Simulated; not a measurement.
# MgO (Fm-3m): Pb_Mg, q = +1, part 2 of 2

Aim: the structure, spin and electronic states of Pb_Mg in MgO (Fm-3m) with charge +1. The model is a cell of 54 host atoms with 1 Mg taken out and 1 Pb put in.

Plane-wave PAW DFT, r2SCAN; relaxation and single points of a defect supercell at fixed charge in a uniform background.

So far: Starting point; Geometry, r2SCAN.

## 3. Levels and charges at this geometry

Level of this step: plane-wave PAW DFT, r2SCAN; single point of a charged defect supercell on the structure relaxed with r2SCAN; PAW set soft_1.

Defect states can disperse in a cell of this size, so the energy is taken again at a 2×2×2 shifted mesh, on the relaxed structure. This run also reports how far each state near the gap is spread, and the spin density at the nuclei.

The sampling is now a 2×2×2 shifted mesh.

File qp1_M1.point/input.yaml:

```yaml
crystal:
  checkpoint: "../qp1_M1.relax.run"
  host: checkpoint
total_charge: 1
basis:
  ecutwfc: 500
  xc_grid: 2
hamiltonian:
  xc: r2scan
  pseudopotentials: { kind: paw, paw: { folder: soft_1 } }
kpoints:
  mp_grid: { grid: [2, 2, 2], shift: [0.5, 0.5, 0.5] }
magnetization:
  spin_polarized: true
  initial_magnetization: 1
  spin_locking: { lock_magnetization: hard }
scf:
  occupations: { method: fermi_dirac, width: 0.01 }
  max_iter: 60
output:
  forces: true
  eigenvalues: true
  charged_corrections:
    epsilon: 3.24
    static_epsilon: 10.37
    defect_position: [0.666667, 0.666667, 0.333333]
  eigenstates: { localisation: true }
  populations: true
  efg: {}
  band_densities: [{ bands: [v1, v1] }, { bands: [c1, c1] }]
  write_density: true
  write_potential: true
  volumetric_format: npy
  elf: true
checkpoint:
  read: "../qp1_M1.relax.run"
  write: "../qp1_M1.point.run"
  compress: false
  write_wavefunctions: false
  write_every: 100000
```

The run is started by

```console
dft run input.yaml --threads 4 --pin off --max-ram 7536MiB --backend cpu --events-out ev --progress --plain --runs-dir out
```

Numbers of over 12 decimals in the logs are rounded to 6 here.

The program printed:

```text
[...]
crystal.checkpoint: the structure is that of <dir>, a `relax` run, at its step 5: its result, under r2scan at a charge of 1 e; 54 atoms read, 0 with a starting moment; crystal.structure_sha256 for this input is
Pb: output.efg is read without spin–orbit coupling, which moves field gradients at and beside such atoms by some per cent and up to a factor of two; PAW files take it under magnetization.noncollinear and magnetization.spin_orbit
[...]
Crystal: 54 atoms, lattice volume = 502.776 Å³
Basis set: ecut = 500 eV, 12675 PW (Γ), exchange–correlation on 144×144×144 points (8 copies of the dense FFT grid, shifted against one another)
Bands: 272, of which v1, the nominal top of the filled ones, is band 218 counted from 1 (217 counted from 0)
Symmetry: 1 space group operations
[...]
k-points: 4 of 8 (time reversal used)
[...]
Stability of the state it starts from, as read at its close in the collinear treatment: not read, because the mixer in use, unlike msr1, does not test its closes by its own steps (another_mixer); its run was given moments
Starting moments: Σ|m| = 1 μB on 54 of 54 sites; this step starts from the density that it was given
[...]
SCF iter   8: F=-77454.357580 eV  HF=-77454.357580 eV  |F-HF|=1.59e-8  |Δ(HF+E_count)|=   2.07e-7  Δρ=2.08e-6 (↑1.96e-6 ↓2.08e-6)  dr2=5.96e-8  dr2_τ=7.86e-10  dr2_m=3.10e-10  M=1.000 μB ∫|m|=1.262 μB  ethr=2.30e-11  ⟨swp⟩=13.5  Hψ=14864  notcnv=0
SCF 1 converged in 8 iterations: F = -77454.357580 eV  dr2 = 5.96e-8
[...]
this state was not tested for a lower state beside it, because the mixer in use, unlike msr1, does not test its closes by its own steps (another_mixer; see scf.mixing.algorithm and scf.lower_state_search)
SCF converged after 8 iterations
Magnetization: 1.0000 μB (218.0000 up, 217.0000 down)
Absolute magnetization: 1.1657 μB (∫|ρ↑−ρ↓|, with the PAW one-centre terms)
[...]
Per-site moments (μB) at R_I (Å): [(0.00247102, 0.828362), (0.00299956, 0.850955), (-3.776552026060591e-5, 0.866410), [... 51 left out ...]
Free energy (F): -77454.357580 eV
[...]
Internal energy: -77454.357580 eV  (E = F + TS)
E sigma→0 (E₀):  -77454.357580 eV
Fermi energy:    10.931561 (↑ 12.657982, ↓ 9.644618) eV
[...]
--- Forces (eV/Å), atoms counted from 1 ---
  atom   1  Mg     0.00816399     0.00723022     0.00033706
  atom   2  O     -0.00871761    -0.00345852     0.00717239
  [... 18 atoms left out ...]
  atom  21  Mg    -0.02167437     0.01971353    -0.00170365
  [... 6 atoms left out ...]
  atom  28  O      0.03804653     0.03562139    -0.06242009
  [... 3 atoms left out ...]
  atom  32  O      0.03310208    -0.06367100     0.03439829
  [... 1 atom left out ...]
  atom  34  O      0.06378443    -0.03587700    -0.03143437
  [... 2 atoms left out ...]
  atom  37  Mg    -0.00505069     0.01595762    -0.02214924
  [... 1 atom left out ...]
  atom  39  Mg    -0.00965907     0.00006852    -0.01201660
  [... 4 atoms left out ...]
  atom  44  O     -0.06533670     0.03516297     0.03065029
  [... 1 atom left out ...]
  atom  46  O     -0.03500778     0.06206332    -0.03898060
  [... 3 atoms left out ...]
  atom  50  O     -0.03993984    -0.03459626     0.06194873
  atom  51  Pb    -0.00228353    -0.00196686    -0.00212183
  [... 3 atoms left out ...]
  max |Σ_I F_I| component: 2.02e-2 eV/Å
--- PAW observables at the nuclei: V_zz in 10²¹ V/m², potentials from the cell's mean, atoms counted from 1 ---
  [... 40 lines on atoms farther from the defect left out ...]
  atom  21  Mg V_zz =    +0.497736   η = 0.1621   by run symmetry: allowed
            electrostatic potential = -1106.312540 V   contact ρ = 7811.532969 e/Å³   contact ρ_s (e/Å³): all electrons -0.015122, valence -0.014873
  [... 12 lines on atoms farther from the defect left out ...]
  atom  28  O  V_zz =    +2.384021   η = 0.0051   by run symmetry: allowed
[...]
atom  32  O  V_zz =    +2.383444   η = 0.0071   by run symmetry: allowed
[...]
atom  34  O  V_zz =    +2.380290   η = 0.0093   by run symmetry: allowed
[...]
atom  37  Mg V_zz =    +0.500884   η = 0.1751   by run symmetry: allowed
[...]
atom  39  Mg V_zz =    +0.464907   η = 0.0708   by run symmetry: allowed
[...]
atom  44  O  V_zz =    +2.381599   η = 0.0061   by run symmetry: allowed
[...]
atom  46  O  V_zz =    +2.379952   η = 0.0083   by run symmetry: allowed
[...]
atom  50  O  V_zz =    +2.380343   η = 0.0064   by run symmetry: allowed
[...]
atom  51  Pb V_zz =    -0.249584   η = 0.2428   by run symmetry: allowed
[...]
--- Charged-cell corrections in eV (Makov–Payne, q = +1.000 e, ε = 3.240 of the electrons, 10.370 with the ions) ---
[...]
E_corr1          = +0.807157  (monopole, q²α_M/2εL)
  F Makov-Payne    = n/a  (the rows are of the electrons' constant alone; dft place-levels tells what screens the charge)
[...]
--- Band table (eV; the first three rows and the last of 8) ---
[...]
[... further k-points left out ...]
--- Löwdin populations: 54 sites ---
  site symbol       q [e]    m [muB]
     0     Mg      8.4279     0.0016
     1      O      7.4220     0.0031
  [... 18 atoms left out ...]
    20     Mg      8.4217    -0.0000
  [... 6 atoms left out ...]
    27      O      7.2447     0.1046
  [... 3 atoms left out ...]
    31      O      7.2447     0.1047
  [... 1 atom left out ...]
    33      O      7.2448     0.1047
  [... 2 atoms left out ...]
    36     Mg      8.4217    -0.0000
  [... 1 atom left out ...]
    38     Mg      8.4215    -0.0000
  [... 4 atoms left out ...]
    43      O      7.2447     0.1046
  [... 1 atom left out ...]
    45      O      7.2447     0.1047
  [... 3 atoms left out ...]
    49      O      7.2449     0.1045
    50     Pb     13.0227     0.3357
  [... 3 atoms left out ...]
  spilling = 0.008243 (of n_electrons = 435.000000)
--- Band densities, each state counted as filled ---
  window                                       electrons  max residual (eV)  cut levels
  bands: [v1, v1]                    1.000000 + 1.000000             4.7e-4           0
  bands: [c1, c1]                    1.000000 + 1.000000             2.3e-4           0
```

It took 2 min on 4 threads of Arm Neoverse V2, shared host; peak memory 3.9 GiB.

In the SCF lines HF is the Harris–Foulkes energy and dr2 the Hartree energy of the density residual, in eV; the loop may stop once dr2 is under the threshold and the program's other checks hold. Hψ counts applications of the Hamiltonian.

Under r2SCAN at a 2×2×2 shifted mesh the largest force component on this structure is 0.07 eV/Å.

From eigenstates.tsv, first k-point; energies on the run's zero. The participation number counts the atoms that a state is spread over, of 54; bands count from 0.

| spin | band | energy (eV) | occupation | participation | largest share on | share |
| --- | --- | --- | --- | --- | --- | --- |
| down | 211 | 7.712 | 1.00 | 23.7 | O32 | 0.08 |
| down | 212 | 7.712 | 1.00 | 23.6 | O28 | 0.08 |
| down | 213 | 7.851 | 1.00 | 25.7 | O2 | 0.06 |
| down | 214 | 7.851 | 1.00 | 25.6 | O12 | 0.06 |
| down | 215 | 8.111 | 1.00 | 28.5 | O48 | 0.05 |
| down | 216 | 8.111 | 1.00 | 28.5 | O52 | 0.05 |
| down | 217 | 11.171 | 0.00 | 7.3 | Pb51 | 0.28 |
| down | 218 | 14.681 | 0.00 | 52.1 | Pb51 | 0.04 |
| down | 219 | 15.651 | 0.00 | 19.7 | Pb51 | 0.16 |
| down | 220 | 15.724 | 0.00 | 13.0 | Pb51 | 0.21 |
| down | 221 | 15.726 | 0.00 | 13.0 | Pb51 | 0.21 |
| up | 212 | 7.680 | 1.00 | 27.6 | O18 | 0.05 |
| up | 213 | 7.811 | 1.00 | 25.0 | O2 | 0.07 |
| up | 214 | 7.812 | 1.00 | 25.0 | O12 | 0.06 |
| up | 215 | 8.084 | 1.00 | 27.2 | O26 | 0.05 |
| up | 216 | 8.084 | 1.00 | 27.2 | O52 | 0.05 |
| up | 217 | 10.529 | 1.00 | 7.2 | Pb51 | 0.28 |
| up | 218 | 14.624 | 0.00 | 51.0 | Pb51 | 0.05 |
| up | 219 | 15.440 | 0.00 | 17.6 | Pb51 | 0.18 |
| up | 220 | 15.451 | 0.00 | 11.3 | Pb51 | 0.23 |
| up | 221 | 15.453 | 0.00 | 11.3 | Pb51 | 0.23 |
| up | 222 | 16.578 | 0.00 | 49.4 | O26 | 0.03 |

Under r2SCAN at the first k-point of a 2×2×2 shifted mesh, the highest filled state is spin up, spread over 7 of 54 atoms, and the lowest empty one, 0.64 eV above it, is spin down, spread over 7 of 54 atoms.

Valence electrons by atom (Löwdin), nearest atoms first, with the excess over far atoms of the same element, which can also hold differences between inequivalent host sites (the log counts sites from 0):

| atom | distance from the centre (Å) | electrons | excess |
| --- | --- | --- | --- |
| Pb51 | 0.01 | 13.023 | - |
| O50 | 2.23 | 7.245 | -0.177 |
| O32 | 2.23 | 7.245 | -0.178 |
| O34 | 2.23 | 7.245 | -0.178 |
| O44 | 2.24 | 7.245 | -0.178 |
| O46 | 2.24 | 7.245 | -0.178 |
| O28 | 2.24 | 7.245 | -0.178 |
| Mg37 | 3.03 | 8.422 | -0.010 |

The largest moments in the atoms' spheres: Pb51 0.16, O32 0.11, O46 0.11, O34 0.11, O44 0.11, O28 0.11 μB.

Contact couplings A = (2/3) μ0 ge μB gN μN ρs / (2S h), for each element's most abundant magnetic isotope:

| atom | isotope | distance from the centre (Å) | contact spin density (e/Å³) | A (MHz) |
| --- | --- | --- | --- | --- |
| Pb51 | 207Pb | 0.01 | 307 | 43206.0 |
| O34 | 17O | 2.23 | 0.844 | -75.8 |
| O46 | 17O | 2.24 | 0.844 | -75.8 |
| O32 | 17O | 2.23 | 0.844 | -75.8 |
| O44 | 17O | 2.24 | 0.844 | -75.8 |
| O50 | 17O | 2.23 | 0.843 | -75.7 |
| O28 | 17O | 2.24 | 0.842 | -75.7 |
| Mg11 | 25Mg | 4.25 | 0.0932 | -3.8 |
| Mg1 | 25Mg | 4.24 | 0.0931 | -3.8 |
| Mg19 | 25Mg | 4.24 | 0.0930 | -3.8 |

Spin density in the ac plane at fractional y = 0.667, through the centre, with atoms of Mg and Pb within 0.45 Å of it.

Values in e/Å³, 13 rows by 16 columns, each cell a mean:
```
 0.00  0.00  0.00  0.00  0.00  0.00  0.00  0.00  0.00  0.00  0.00  0.00  0.00  0.00  0.00  0.00
 0.00  0.00  0.00  0.00  0.00  0.00  0.00  0.00  0.00  0.00  0.00  0.00  0.00  0.00  0.00  0.00
 0.00  0.00  0.00  0.00  0.00  0.00  0.00  0.00  0.00  0.00  0.00  0.00  0.00  0.00  0.00  0.00
 0.00  0.00  0.00  0.00  0.00  0.00  0.00  0.00  0.00  0.00  0.00  0.00  0.00  0.00  0.00  0.00
 0.00  0.00  0.00  0.00  0.00  0.00  0.00  0.00  0.00  0.00  0.00  0.00  0.00  0.00  0.00  0.00
 0.00  0.00  0.00  0.00  0.00  0.00  0.00  0.00  0.00  0.00  0.00  0.00  0.00  0.00  0.00  0.00
 0.00  0.00  0.00  0.00  0.00  0.00  0.00  0.00  0.01  0.02  0.02  0.00  0.00  0.00  0.00  0.00
 0.00  0.00  0.00  0.00  0.00  0.00  0.00  0.00  0.03  0.06  0.02  0.05  0.01  0.00  0.00  0.00
 0.00  0.00  0.00  0.00  0.00  0.00  0.00  0.00  0.02  0.05 -0.17 -0.08  0.05  0.01  0.00  0.00
 0.00  0.00  0.00  0.00  0.00  0.00  0.00  0.00  0.00  0.02  0.04  0.02  0.06  0.02  0.00  0.00
 0.00  0.00  0.00  0.00  0.00  0.00  0.00  0.00  0.00  0.00  0.01  0.03  0.02  0.01  0.00  0.00
 0.00  0.00  0.00  0.00  0.00  0.00  0.00  0.00  0.00  0.00  0.00  0.00  0.00  0.00  0.00  0.00
 0.00  0.00  0.00  0.00  0.00  0.00  0.00  0.00  0.00  0.00  0.00  0.00  0.00  0.00  0.00  0.00
```
Columns run along a (8.9 Å), rows up along c (8.9 Å). Atoms in or near the plane, at fractional coordinates: Mg at (0.01, 0.99), Mg at (0.01, 0.33), Mg at (0.00, 0.67), Mg at (0.33, 0.00), Mg at (0.33, 0.33), Mg at (0.33, 0.67), Mg at (0.67, 0.99), Pb at (0.67, 0.33), Mg at (0.67, 0.67).

ELF in the ac plane at fractional y = 0.667, through the centre, with atoms of Mg and Pb within 0.45 Å of it. It is the smooth field of the valence electrons, not physical close to the nuclei.

Ten even steps from '_' (0.01) to '@' (0.40), each cell a mean:
```
==**==__::::..++******__::::..==**==##....::....##
**##==..==**--..==**==__--**++..==****..::++++::..
__..____--####--__..____::**%%==......__..++##++..
..::::::::==++--....--::..--++==....::::..::==++::
..--**++::........::++**--..........==**==........
....++**--__::==::..==**++....==--..::****::__::--
**::..--::__**##**==..----..::%%****::::--::..**##
--**......__==++::##::__......##--==**__....__**++
++##==__::::..++**##++__..::..--##**##....::..::##
++**::..==**--..--++::__::==--..::++==..::++++::..
__..__..--##**--________::--==::..______..++##++..
..::--::..==++--....::::::------::..::::..::==++::
..--**++::........::------++####**==------........
....++**--__::--....------##@@%%%%%%++----::__::--
##--..--::__++####--..::--##@@--::++@@++::..__++##
--**::....__++++--##::__::++@@::____++@@==..__++**
++**++__::::..**++**++__..--####..__--@@**::....**
++**--..==**--..==**--__::--==%%%%++**@@**----::..
__..____--##**::__..____::======**%%@@@@++--====..
..::--::..==++--....--::..::--::::==++++--::----::
..--**++::........::++**--..........::--::........
..::++**--__..--::..==**++..__::..__::----..__..::
**::..----__++####==..----..::####++..::::..__++##
--**::....__==**--**--__......##--++++__....__++++
```
Columns run along a (8.9 Å), rows up along c (8.9 Å). Atoms in or near the plane, at fractional coordinates: Mg at (0.01, 0.99), Mg at (0.01, 0.33), Mg at (0.00, 0.67), Mg at (0.33, 0.00), Mg at (0.33, 0.33), Mg at (0.33, 0.67), Mg at (0.67, 0.99), Pb at (0.67, 0.33), Mg at (0.67, 0.67).

Electrostatic potential energy in the ac plane at fractional y = 0.667, through the centre, with atoms of Mg and Pb within 0.45 Å of it. With pseudopotentials it is smooth inside the atoms' cores, unlike the true potential.

Ten even steps from '0' (-80 eV) to '9' (12 eV), each cell a mean:
```
0169998510589996103899983
5469999865699999645899998
9889999998899999988999999
9999999999999999999999999
9999999999999999999999999
8999997679999986789999977
4799985126999973148999852
0389996102799983004899950
0269998511699997313899983
5579999876799999866899998
9899999999999999999999999
9999999999999999999999999
9999999999999988899999999
8999997789999865578999987
3799985237999855556999852
0279996102899865665799961
0169998401699985565689984
6579999865799997555689998
9899999998999999876799999
9999999999999999999999999
9999999999999999999999999
8999998789999987899999987
4799996236999974368999863
0389996101799982016999960
```
Columns run along a (8.9 Å; values clipped at the 3rd and 97th percentile), rows up along c (8.9 Å). Atoms in or near the plane, at fractional coordinates: Mg at (0.01, 0.99), Mg at (0.01, 0.33), Mg at (0.00, 0.67), Mg at (0.33, 0.00), Mg at (0.33, 0.33), Mg at (0.33, 0.67), Mg at (0.67, 0.99), Pb at (0.67, 0.33), Mg at (0.67, 0.67).

From the caveats of place-levels on the r2SCAN run of this state at a 2×2×2 shifted mesh, each cut to its opening words:

- charge +1 (1 μB): its alignment with the host at atomic sites is doubtful: the cell is too small to show whether the defect's potential has decayed: take a larger one
- charge +1 (1 μB): flagged: stability check not made

## 4. What came out

```
charge                                                                 : +1
total moment                                                           : 1.00 μB, locked in the input
energy gained in the first finished relaxation of this state as set up : 2.35 eV, from the randomly displaced start
largest displacement from the ideal sites                              : 0.13 Å
neighbours of Pb51                                                     : O 2.24, O 2.24, O 2.24, O 2.24, O 2.24, O 2.24 Å
correction by place-levels, image charge and alignment (r2SCAN)        : 0.75 eV
move of Pb51 off its site                                              : 0.00 Å
highest filled state at the first k-point                              : spin up, spread over 7 of 54 atoms
lowest empty state at the first k-point                                : 0.64 eV above it, spin down, spread over 7 of 54 atoms
largest moment in an atom's sphere                                     : 0.16 μB on Pb51
largest contact hyperfine coupling                                     : 43206 MHz (207Pb, Pb51)
```

What this shows: At charge +1 the cell relaxes by 2.35 eV from its start (a figure that depends in part on that start) in its first finished relaxation; after the last one (r2SCAN) atoms stand up to 0.13 Å from the ideal sites; at the first k-point the highest filled state is spread over 7 of 54 atoms and the lowest empty one lies 0.64 eV above it. place-levels (r2SCAN) holds charge +1 at 1 μB, and puts (+1/0) at 2.49 eV above the valence top, with a gap of 5.68 eV. The energy fell by 2.351 eV from the randomly displaced start; against the sites as typed, O50 ends farthest off, by 0.13 Å, once the mean shift is taken out. Against a neutral run at the same places, place-levels reads the difference in charge as narrow (1.20 Å where it is widest against the cell, wide from 1.26 Å); the carrier so read can be that of either run. Keep in mind: the images are only 8.9 Å apart; r2SCAN makes the gap too small and tends to spread out bound carriers; spin–orbit coupling, which can matter with heavy atoms, is left out.

[Logs are printed without paths, hosts, clocks, repeated set-up lines and the standing remarks that a program may print on its own settings, such as how far it seeks lower states.]

[Hosts, paths, dates, database ids (printed as entryN), source tags and the programs' standing remarks are cut or masked in the printed files.]

[A defect's name tells the site on which it was built; relaxed atoms can leave that site.]

[For some hosts the program warned that the k-mesh of the response run may be too coarse for force constants and the static dielectric constant; such warnings are not shown here.]
